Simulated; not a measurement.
**MgF2 (P4_2/mnm): Lu_Mg, q = −1**

One charge state (−1) of a substitutional impurity in MgF2 (P4_2/mnm), run in a cell of 72 host atoms with 1 Mg taken out and 1 Lu put in.

Program: an electronic-structure code. Level of theory: plane-wave PAW DFT, PBEsol; relaxation and single points of a defect supercell at fixed charge in a uniform background. Results are calculated unless marked as measured.

### 1. The structure

The cell holds 72 atoms: 23 Mg, 48 F and 1 Lu. Its edges and angles: a = 9.279 Å, b = 9.279 Å, c = 9.191 Å, α = 90.0°, β = 90.0°, γ = 90.0°. It derives from MgF2 (space group P4_2/mnm). Nearest the centre at fractional (0.500, 0.500, 0.667): Lu68 at 0.00 Å, F15 at 1.99 Å, F71 at 1.99 Å, F28 at 2.00 Å, F54 at 2.00 Å, F34 at 2.00 Å, F48 at 2.00 Å, Mg62 at 3.06 Å. The cell carries charge −1.

Screening for the image-charge correction: ε∞ = (2.03, 2.03, 2.06), ε0 = (5.73, 5.73, 4.84), from a response run on this crystal (DFPT, PBEsol) at that run's own cell.

The cell's shortest repeat is 9.2 Å.

### 2. Relaxation, PBEsol

Random displacements of about 0.05 Å break the site symmetry at the start, so that the relaxation can reach a distorted minimum if there is one. Forces are taken at one point at (¼, ¼, ¼). The cell holds 1 electron more than the neutral one, with a uniform background that keeps it neutral on the whole.

File qm1.relax/input.yaml:

```yaml
crystal:
  lattice:
    - [9.27873723, 0.0, 0.0]
    - [0.0, 9.27873723, 0.0]
    - [0.0, 0.0, 9.19092355]
  atoms:
    - { symbol: Mg, position: [0.25, 0.25, 0.16666667] }
    - { symbol: Mg, position: [0.0, 0.0, 0.0] }
    - { symbol: F, position: [0.34826869, 0.34826869, 0.0] }
    - { symbol: F, position: [0.40173131, 0.09826869, 0.16666667] }
    - { symbol: F, position: [0.15173131, 0.15173131, 0.0] }
    - { symbol: F, position: [0.09826869, 0.40173131, 0.16666667] }
    - { symbol: Mg, position: [0.25, 0.25, 0.5] }
    - { symbol: Mg, position: [0.0, 0.0, 0.33333333] }
    - { symbol: F, position: [0.34826869, 0.34826869, 0.33333333] }
    - { symbol: F, position: [0.40173131, 0.09826869, 0.5] }
    - { symbol: F, position: [0.15173131, 0.15173131, 0.33333333] }
    - { symbol: F, position: [0.09826869, 0.40173131, 0.5] }
    - { symbol: Mg, position: [0.25, 0.25, 0.83333333] }
    - { symbol: Mg, position: [0.0, 0.0, 0.66666667] }
    - { symbol: F, position: [0.34826869, 0.34826869, 0.66666667] }
    - { symbol: F, position: [0.40173131, 0.09826869, 0.83333333] }
    - { symbol: F, position: [0.15173131, 0.15173131, 0.66666667] }
    - { symbol: F, position: [0.09826869, 0.40173131, 0.83333333] }
    - { symbol: Mg, position: [0.25, 0.75, 0.16666667] }
    - { symbol: Mg, position: [0.0, 0.5, 0.0] }
    - { symbol: F, position: [0.34826869, 0.84826869, 0.0] }
    - { symbol: F, position: [0.40173131, 0.59826869, 0.16666667] }
    - { symbol: F, position: [0.15173131, 0.65173131, 0.0] }
    - { symbol: F, position: [0.09826869, 0.90173131, 0.16666667] }
    - { symbol: Mg, position: [0.25, 0.75, 0.5] }
    - { symbol: Mg, position: [0.0, 0.5, 0.33333333] }
    - { symbol: F, position: [0.34826869, 0.84826869, 0.33333333] }
    - { symbol: F, position: [0.40173131, 0.59826869, 0.5] }
    - { symbol: F, position: [0.15173131, 0.65173131, 0.33333333] }
    - { symbol: F, position: [0.09826869, 0.90173131, 0.5] }
    - { symbol: Mg, position: [0.25, 0.75, 0.83333333] }
    - { symbol: Mg, position: [0.0, 0.5, 0.66666667] }
    - { symbol: F, position: [0.34826869, 0.84826869, 0.66666667] }
    - { symbol: F, position: [0.40173131, 0.59826869, 0.83333333] }
    - { symbol: F, position: [0.15173131, 0.65173131, 0.66666667] }
    - { symbol: F, position: [0.09826869, 0.90173131, 0.83333333] }
    - { symbol: Mg, position: [0.75, 0.25, 0.16666667] }
    - { symbol: Mg, position: [0.5, 0.0, 0.0] }
    - { symbol: F, position: [0.84826869, 0.34826869, 0.0] }
    - { symbol: F, position: [0.90173131, 0.09826869, 0.16666667] }
    - { symbol: F, position: [0.65173131, 0.15173131, 0.0] }
    - { symbol: F, position: [0.59826869, 0.40173131, 0.16666667] }
    - { symbol: Mg, position: [0.75, 0.25, 0.5] }
    - { symbol: Mg, position: [0.5, 0.0, 0.33333333] }
    - { symbol: F, position: [0.84826869, 0.34826869, 0.33333333] }
    - { symbol: F, position: [0.90173131, 0.09826869, 0.5] }
    - { symbol: F, position: [0.65173131, 0.15173131, 0.33333333] }
    - { symbol: F, position: [0.59826869, 0.40173131, 0.5] }
    - { symbol: Mg, position: [0.75, 0.25, 0.83333333] }
    - { symbol: Mg, position: [0.5, 0.0, 0.66666667] }
    - { symbol: F, position: [0.84826869, 0.34826869, 0.66666667] }
    - { symbol: F, position: [0.90173131, 0.09826869, 0.83333333] }
    - { symbol: F, position: [0.65173131, 0.15173131, 0.66666667] }
    - { symbol: F, position: [0.59826869, 0.40173131, 0.83333333] }
    - { symbol: Mg, position: [0.75, 0.75, 0.16666667] }
    - { symbol: Mg, position: [0.5, 0.5, 0.0] }
    - { symbol: F, position: [0.84826869, 0.84826869, 0.0] }
    - { symbol: F, position: [0.90173131, 0.59826869, 0.16666667] }
    - { symbol: F, position: [0.65173131, 0.65173131, 0.0] }
    - { symbol: F, position: [0.59826869, 0.90173131, 0.16666667] }
    - { symbol: Mg, position: [0.75, 0.75, 0.5] }
    - { symbol: Mg, position: [0.5, 0.5, 0.33333333] }
    - { symbol: F, position: [0.84826869, 0.84826869, 0.33333333] }
    - { symbol: F, position: [0.90173131, 0.59826869, 0.5] }
    - { symbol: F, position: [0.65173131, 0.65173131, 0.33333333] }
    - { symbol: F, position: [0.59826869, 0.90173131, 0.5] }
    - { symbol: Mg, position: [0.75, 0.75, 0.83333333] }
    - { symbol: Lu, position: [0.5, 0.5, 0.66666667] }
    - { symbol: F, position: [0.84826869, 0.84826869, 0.66666667] }
    - { symbol: F, position: [0.90173131, 0.59826869, 0.83333333] }
    - { symbol: F, position: [0.65173131, 0.65173131, 0.66666667] }
    - { symbol: F, position: [0.59826869, 0.90173131, 0.83333333] }
  host:
    repeats: [2, 2, 3]
    atoms:
      - { symbol: Mg, position: [0.5, 0.5, 0.5] }
      - { symbol: Mg, position: [0.0, 0.0, 0.0] }
      - { symbol: F, position: [0.69653738, 0.69653738, 0.0] }
      - { symbol: F, position: [0.80346262, 0.19653738, 0.5] }
      - { symbol: F, position: [0.30346262, 0.30346262, 0.0] }
      - { symbol: F, position: [0.19653738, 0.80346262, 0.5] }
total_charge: -1
basis:
  ecutwfc: 420
  xc_grid: 2
hamiltonian:
  xc: pbesol
  pseudopotentials: { kind: paw, paw: { folder: soft_1 }, xc_functional: pbe }
kpoints:
  mp_grid: { grid: [1, 1, 1], shift: [0.25, 0.25, 0.25] }
scf:
  occupations: { method: fixed }
  max_iter: 100
output:
  forces: true
  charged_corrections:
    epsilon: [2.03, 2.03, 2.06]
    static_epsilon: [5.73, 5.73, 4.84]
    defect_position: [0.5, 0.5, 0.666667]
relax:
  f_tol: 0.02
  max_steps: 80
  random_displacement: { amplitude: 0.05, seed: 2375 }
checkpoint:
  write: "../qm1.relax.run"
  compress: false
  write_wavefunctions: true
  write_every: 100000
```

Started as:

```
dft run input.yaml --threads 4 --pin off --max-ram 7536MiB --backend cpu --events-out ev --progress --plain --runs-dir out
```

Numbers of over 12 decimals in the logs are rounded to 6 here.

The program printed:

```text
[... repeated set-up lines and file paths are left out, and long positions are rounded to six places ...]
Engine: dft, aarch64-unknown-linux-gnu
Pseudopotentials: kind: paw
Pseudopotential: Mg, paw, valence charge 10, recommended cutoff 420 eV (normal), soft_1/Mg.paw
Pseudopotential: F, paw, valence charge 7, recommended cutoff 420 eV (normal), soft_1/F.paw
Pseudopotential: Lu, paw, valence charge 25, recommended cutoff 420 eV (normal), soft_1/Lu.paw
Functional definition: PBEsol
  exchange = pbesol_x
  correlation = pbesol_c
Crystal: 72 atoms, lattice volume = 791.292 Å³
Basis set: ecut = 420 eV, 15483 PW (Γ), exchange–correlation on 128×128×128 points (8 copies of the dense FFT grid, shifted against one another)
Bands: 368, of which v1, the nominal top of the filled ones, is band 296 counted from 1 (295 counted from 0)
Symmetry: 1 space group operations
k-points: 1
Non-local potential: Mg, projectors of the file, l = 0: 3, l = 1: 2, l = 2: 1
Non-local potential: F, projectors of the file, l = 0: 2, l = 1: 2, l = 2: 1
Non-local potential: Lu, projectors of the file, l = 0: 3, l = 1: 2, l = 2: 2, l = 3: 3
PAW form: soft (Blöchl's): semilocal exchange-correlation on the pseudo side does not see the compensation charge
PAW frozen core: Mg, regenerated for the run's functional, and the local potential with it (the file was generated under x = pbe(κ = 0.804, μ = 0.219515), c = pbe(β = 0.066725))
PAW frozen core: F, regenerated for the run's functional, and the local potential with it (the file was generated under x = pbe(κ = 0.804, μ = 0.219515), c = pbe(β = 0.066725))
PAW frozen core: Lu, regenerated for the run's functional, and the local potential with it (the file was generated under x = pbe(κ = 0.804, μ = 0.219515), c = pbe(β = 0.066725))
PAW one-centre angular grid: Mg, 110 points (default); XC on 64 Gauss nodes
PAW one-centre angular grid: F, 110 points (default); XC on 64 Gauss nodes
PAW one-centre angular grid: Lu, 590 points (default); XC on 64 Gauss nodes
Initial density: superposition of atomic densities (chi_scale 0.1, normalization cell, long waves kept (reshape's long-wave potential 0.62 eV rms))
Initial wavefunctions: pseudopotential atomic-orbital guess
Functional: x = pbesol(κ = 0.804, μ = 0.123457), c = pbesol(β = 0.046)
SCF iter   1: F=—  HF=-97177.181792 eV  |F-HF|=—  |Δ(HF+E_count)|=         —  Δρ=1.75e-1  dr2=4.42e2  ethr=3.10e-3  ⟨swp⟩=4.0  Hψ=1154  notcnv=0  defer=70
preconditioner: auto → Resta (q_TF=auto, 2.599 Å⁻¹)  ε∞=3.1  [insulator: Δε(μ)=0.088 eV  Ē_g=18.207 eV  n_scr=250 (ndim 8)  ℏωp=26.4 eV  f_vac=0.005  ε∞_Penn≈3.1]
SCF iter   2: F=—  HF=-97168.428144 eV  |F-HF|=—  |Δ(HF+E_count)|=    8.75e0  Δρ=5.53e-1  dr2=2.89e3  ethr=3.10e-3  ⟨swp⟩=4.0  Hψ=846  notcnv=0  defer=70  recentre
SCF iter   3: F=—  HF=-97157.360224 eV  |F-HF|=—  |Δ(HF+E_count)|=    1.11e1  Δρ=1.18e-1  dr2=1.36e2  ethr=3.10e-3  ⟨swp⟩=4.0  Hψ=748  notcnv=0  defer=68
SCF iter   4: F=—  HF=-97137.453365 eV  |F-HF|=—  |Δ(HF+E_count)|=    1.99e1  Δρ=8.28e-2  dr2=7.22e1  ethr=3.10e-3  ⟨swp⟩=3.0  Hψ=678  notcnv=0  defer=68
SCF iter   5: F=—  HF=-97122.305960 eV  |F-HF|=—  |Δ(HF+E_count)|=    1.51e1  Δρ=4.92e-2  dr2=1.27e1  ethr=3.10e-3  ⟨swp⟩=3.0  Hψ=677  notcnv=0  defer=66
SCF iter   6: F=—  HF=-97118.363018 eV  |F-HF|=—  |Δ(HF+E_count)|=    3.94e0  Δρ=3.03e-2  dr2=4.55e0  ethr=2.15e-3  ⟨swp⟩=3.0  Hψ=676  notcnv=0  defer=67
SCF iter   7: F=—  HF=-97116.917569 eV  |F-HF|=—  |Δ(HF+E_count)|=    1.45e0  Δρ=1.29e-2  dr2=7.64e-1  ethr=7.68e-4  ⟨swp⟩=3.0  Hψ=675  notcnv=0  defer=68
SCF iter   8: F=—  HF=-97116.705755 eV  |F-HF|=—  |Δ(HF+E_count)|=   2.12e-1  Δρ=6.77e-3  dr2=2.29e-1  ethr=1.29e-4  ⟨swp⟩=3.0  Hψ=578  notcnv=0  defer=70
SCF iter   9: F=—  HF=-97116.644344 eV  |F-HF|=—  |Δ(HF+E_count)|=   6.14e-2  Δρ=3.65e-3  dr2=6.64e-2  ethr=3.86e-5  ⟨swp⟩=3.0  Hψ=578  notcnv=0  defer=70
SCF iter  10: F=—  HF=-97116.618266 eV  |F-HF|=—  |Δ(HF+E_count)|=   2.61e-2  Δρ=5.91e-4  dr2=3.78e-3  ethr=1.12e-5  ⟨swp⟩=3.0  Hψ=686  notcnv=0  defer=70
SCF iter  11: F=—  HF=-97116.618783 eV  |F-HF|=—  |Δ(HF+E_count)|=   5.17e-4  Δρ=2.82e-4  dr2=6.12e-4  ethr=6.39e-7  ⟨swp⟩=3.0  Hψ=845  notcnv=0  defer=70
SCF iter  12: F=—  HF=-97116.618728 eV  |F-HF|=—  |Δ(HF+E_count)|=   5.53e-5  Δρ=9.75e-5  dr2=8.15e-5  ethr=1.03e-7  ⟨swp⟩=2.0  Hψ=598  notcnv=0  defer=70
SCF iter  13: F=—  HF=-97116.618717 eV  |F-HF|=—  |Δ(HF+E_count)|=   1.03e-5  Δρ=7.25e-5  dr2=2.20e-5  ethr=1.38e-8  ⟨swp⟩=2.0  Hψ=578  notcnv=0  defer=70
SCF iter  14: F=-97116.618711 eV  HF=-97116.618712 eV  |F-HF|=2.29e-7  |Δ(HF+E_count)|=   5.60e-6  Δρ=1.11e-5  dr2=1.05e-6  ethr=1.69e-9  ⟨swp⟩=4.0  Hψ=1150  notcnv=0
SCF 1 converged in 14 iterations: F = -97116.618711 eV  dr2 = 1.05e-6
  greatest PAW one-centre occupation: 1.000 electrons in one spin orbital (limit 2), on the Lu atom at site 67 (counted from 0), in its partial waves of l = 1
relax step   1: F+E_penalty+E_count = -97116.61871148 eV  Δ(F+E_penalty+E_count) = +0.000e0 eV  max|allowed force component| = 2.619e0 eV/Å  Δτ_max = 0.0000 Å  (14 SCF iters, dr2 threshold 1.00e-5 eV, accepted)
[... the SCF cycles and remarks between the steps are left out from here to the last step ...]
relax step   2: F+E_penalty+E_count = -97118.14923413 eV  Δ(F+E_penalty+E_count) = -1.531e0 eV  max|allowed force component| = 9.312e-1 eV/Å  Δτ_max = 0.1188 Å  (6 SCF iters, dr2 threshold 1.00e-4 eV, accepted)
relax step   3: F+E_penalty+E_count = -97118.75849130 eV  Δ(F+E_penalty+E_count) = -6.093e-1 eV  max|allowed force component| = 9.120e-2 eV/Å  Δτ_max = 0.1102 Å  (7 SCF iters, dr2 threshold 5.42e-5 eV, accepted)
relax step   4: F+E_penalty+E_count = -97118.76723861 eV  Δ(F+E_penalty+E_count) = -8.747e-3 eV  max|allowed force component| = 3.732e-2 eV/Å  Δτ_max = 0.0206 Å  (8 SCF iters, dr2 threshold 5.20e-7 eV, accepted)
relax step   5: F+E_penalty+E_count = -97118.76571756 eV  Δ(F+E_penalty+E_count) = +1.521e-3 eV  max|allowed force component| = 4.276e-2 eV/Å  Δτ_max = 0.0202 Å  (8 SCF iters, rejected (line search))
SCF iter   1: F=—  HF=-97118.767857 eV  |F-HF|=—  |Δ(HF+E_count)|=         —  Δρ=1.08e-3  dr2=9.16e-3  ethr=3.14e-5  ⟨swp⟩=4.0  Hψ=659  notcnv=0  defer=70
SCF iter   2: F=—  HF=-97118.766462 eV  |F-HF|=—  |Δ(HF+E_count)|=   1.39e-3  Δρ=5.32e-4  dr2=9.82e-4  ethr=1.55e-6  ⟨swp⟩=2.0  Hψ=404  notcnv=0  defer=70
SCF iter   3: F=—  HF=-97118.766348 eV  |F-HF|=—  |Δ(HF+E_count)|=   1.14e-4  Δρ=2.14e-4  dr2=2.01e-4  ethr=1.66e-7  ⟨swp⟩=2.0  Hψ=577  notcnv=0  defer=69
SCF iter   4: F=—  HF=-97118.766348 eV  |F-HF|=—  |Δ(HF+E_count)|=   2.88e-7  Δρ=8.26e-5  dr2=3.66e-5  ethr=3.40e-8  ⟨swp⟩=3.0  Hψ=583  notcnv=0  defer=66
SCF iter   5: F=—  HF=-97118.768211 eV  |F-HF|=—  |Δ(HF+E_count)|=   1.86e-3  Δρ=2.32e-5  dr2=2.30e-6  ethr=6.18e-9  ⟨swp⟩=3.0  Hψ=583  notcnv=0  defer=66
SCF iter   6: F=—  HF=-97118.768367 eV  |F-HF|=—  |Δ(HF+E_count)|=   1.56e-4  Δρ=9.41e-6  dr2=4.62e-7  ethr=3.89e-10  ⟨swp⟩=2.0  Hψ=598  notcnv=0  defer=66
SCF iter   7: F=-97118.768367 eV  HF=-97118.768367 eV  |F-HF|=9.97e-9  |Δ(HF+E_count)|=   1.20e-7  Δρ=2.66e-6  dr2=4.80e-8  ethr=1.69e-11  ⟨swp⟩=5.0  Hψ=1236  notcnv=0
SCF 6 converged in 7 iterations: F = -97118.768367 eV  dr2 = 4.80e-8
relax step   6: F+E_penalty+E_count = -97118.76836700 eV  Δ(F+E_penalty+E_count) = -1.128e-3 eV  max|allowed force component| = 8.094e-3 eV/Å  Δτ_max = 0.0098 Å  (7 SCF iters, accepted)
NSCF: frozen V_eff on 1 k-points
the band table was solved once a step of the walk had ended and its energy, with any forces and stress, was formed, with the checks that follow a solve (1533 applications of the Hamiltonian). They found nothing against the state; [...]
SCF converged after 7 iterations
Free energy (F): -97118.768367 eV
Harris-Foulkes:  -97118.768367 eV  (|F-HF|=9.97e-9)
Internal energy: -97118.768367 eV  (E = F + TS)
E sigma→0 (E₀):  -97118.768367 eV
Fermi energy:    9.832781 eV
--- Per-component energies (eV) ---
  E_band       = -9513.921194
  E_kinetic    = 11620.829129
  E_local      = -72123.462104  (includes V_loc(G=0)·N_el)
  E_nonlocal   = 9383.156434
  E_hartree    = 25798.558983
  E_xc         = -4500.394983
  E_vxc        = -5799.203132  (∫ρ·V_xc dr)
  E_paw        = -23485.280465  (= ΣΔE_a)
  E_vpaw       = -4192.394336  (= ΣTr[D̂ρ^β])
  E_aug_tail   = 0.029548  (compensation charges beyond the density's cutoff)
  E_ewald      = -43816.787874
  E_core_change = 4.582966  (= ΣΔE_core)
  E_smearing   = -0.000000  (= −TS)
  E_closure    = 0.000000  (closes the sum)
  E_deformation_potential = -13.270980  (in the stress; not in F)
  Σ components = -97118.768367   (vs F -97118.768367, Δ=0.00e0)
--- Forces (eV/Å), atoms counted from 1 ---
  atom   1  Mg     0.00196250     0.00190117    -0.00005830
  atom   2  Mg    -0.00043859     0.00047481     0.00232172
  [... 12 atoms left out ...]
  atom  15  F      0.00049134     0.00049883     0.00022349
  [... 12 atoms left out ...]
  atom  28  F     -0.00115634     0.00100726    -0.00227040
  [... 5 atoms left out ...]
  atom  34  F     -0.00145700     0.00152083     0.00228888
  atom  35  F     -0.00549241     0.00166665    -0.00016141
  [... 12 atoms left out ...]
  atom  48  F      0.00140850    -0.00124624    -0.00233826
  [... 5 atoms left out ...]
  atom  54  F      0.00124250    -0.00134143     0.00310368
  [... 1 atom left out ...]
  atom  56  Mg     0.00023716     0.00020963     0.00809406
  [... 5 atoms left out ...]
  atom  62  Mg     0.00000216     0.00107656    -0.00718414
  [... 5 atoms left out ...]
  atom  68  Lu     0.00069551     0.00107024    -0.00102000
  [... 2 atoms left out ...]
  atom  71  F     -0.00129290    -0.00088799     0.00046423
  [... 1 atom left out ...]
  max |Σ_I F_I| component: 1.57e-4 eV/Å
--- Charged-cell corrections in eV (Makov–Payne, q = -1.000 e, ε = [5.730, 5.730, 4.840]) ---
  F (periodic)     = -97118.768367  (uncorrected; the corrections below are reported, never added to it)
  E_corr1          = +0.406973  (monopole, q²α_M/2ε̄L, of the cell on which ε is isotropic)
  F Makov-Payne    = -97118.361394  (F + E_corr1; no measured alignment; for a localised charge, not one spread in a band: unchecked)
  no potential alignment in this run, which stands beside a crystal: run the host's input off dft write-host-input, and read the two finished runs by dft place-levels (neither reads a slab, a wire or a sheet, whose cell leaves a vacuum)
--- Band table (eV) ---
  k-point 0: bands = ["-67.8855", "-67.8853", "-67.8840", "-67.8839", [... 360 left out ...] "18.0706", "18.0947", "18.1178", "18.1363"]
--- Relaxed structure (6 steps of the walk, 5 accepted, 0 SCFs on fresh bases) ---
  F+E_penalty+E_count = -97118.76836700 eV   max|allowed force component| = 8.094e-3 eV/Å
  atoms:
    - { symbol: Mg, position: [0.249831, 0.249853, 0.166859] }
    - { symbol: Mg, position: [-0.000211, -0.000192, 0.001460] }
    [... 12 atoms left out ...]
    - { symbol: F, position: [0.338814, 0.338954, 0.666690] }
    [... 12 atoms left out ...]
    - { symbol: F, position: [0.399768, 0.599497, 0.479241] }
    [... 5 atoms left out ...]
    - { symbol: F, position: [0.400075, 0.599805, 0.854564] }
    - { symbol: F, position: [0.150980, 0.652207, 0.666942] }
    [... 12 atoms left out ...]
    - { symbol: F, position: [0.599432, 0.399764, 0.479304] }
    [... 5 atoms left out ...]
    - { symbol: F, position: [0.599749, 0.400080, 0.854499] }
    [... 1 atom left out ...]
    - { symbol: Mg, position: [0.499815, 0.499814, 0.011606] }
    [... 5 atoms left out ...]
    - { symbol: Mg, position: [0.499729, 0.499711, 0.322197] }
    [... 5 atoms left out ...]
    - { symbol: Lu, position: [0.499712, 0.499820, 0.666907] }
    [... 2 atoms left out ...]
    - { symbol: F, position: [0.660730, 0.660590, 0.667103] }
    [... 1 atom left out ...]
```

The job ended after 1.9 min (4 threads of Arm Neoverse V1, shared host; peak memory 1.9 GiB).

The steps of the relaxation:

```
step  energy less that of the first step (eV)  largest force component (eV/Å)
   1                                   0.0000                          2.6186
   2                                  -1.5305                          0.9312
   3                                  -2.1398                          0.0912
   4                                  -2.1485                          0.0373
   5                                  -2.1470                          0.0428
   6                                  -2.1497                          0.0081
```

Relaxation step 5 was tried and not accepted.

The atoms that moved most (Å, from the sites as typed, ahead of the random displacement, the mean shift of all atoms taken out):

```
atom      dx      dy      dz  length
 F34  -0.013   0.016   0.193   0.194
 F28  -0.016   0.013  -0.193   0.194
 F48   0.013  -0.016  -0.192   0.194
 F54   0.016  -0.013   0.192   0.193
 F15  -0.086  -0.084  -0.002   0.120
 F71   0.086   0.084   0.002   0.120
Mg62   0.000  -0.001  -0.105   0.105
Mg56   0.001   0.000   0.105   0.105
```

The largest force component ends at 0.0081 eV/Å, within the tolerance of 0.02 eV/Å. The energy fell by 2.15 eV, counted from the randomly displaced start.

Neighbours of Lu68 at the end:

```
atom  distance (Å)
 F15         2.111
 F71         2.111
 F34         2.166
 F28         2.166
 F54         2.166
 F48         2.166
Mg56         3.168
Mg62         3.168
```

[end of part 1 of 2]

[Logs are printed without paths, hosts, clocks, repeated set-up lines and the standing remarks that a program may print on its own settings, such as how far it seeks lower states.]

[Hosts, paths, dates, database ids (printed as entryN), source tags and the programs' standing remarks are cut or masked in the printed files.]

[A defect's name tells the site on which it was built; relaxed atoms can leave that site.]

[For some hosts the program warned that the k-mesh of the response run may be too coarse for force constants and the static dielectric constant; such warnings are not shown here.]
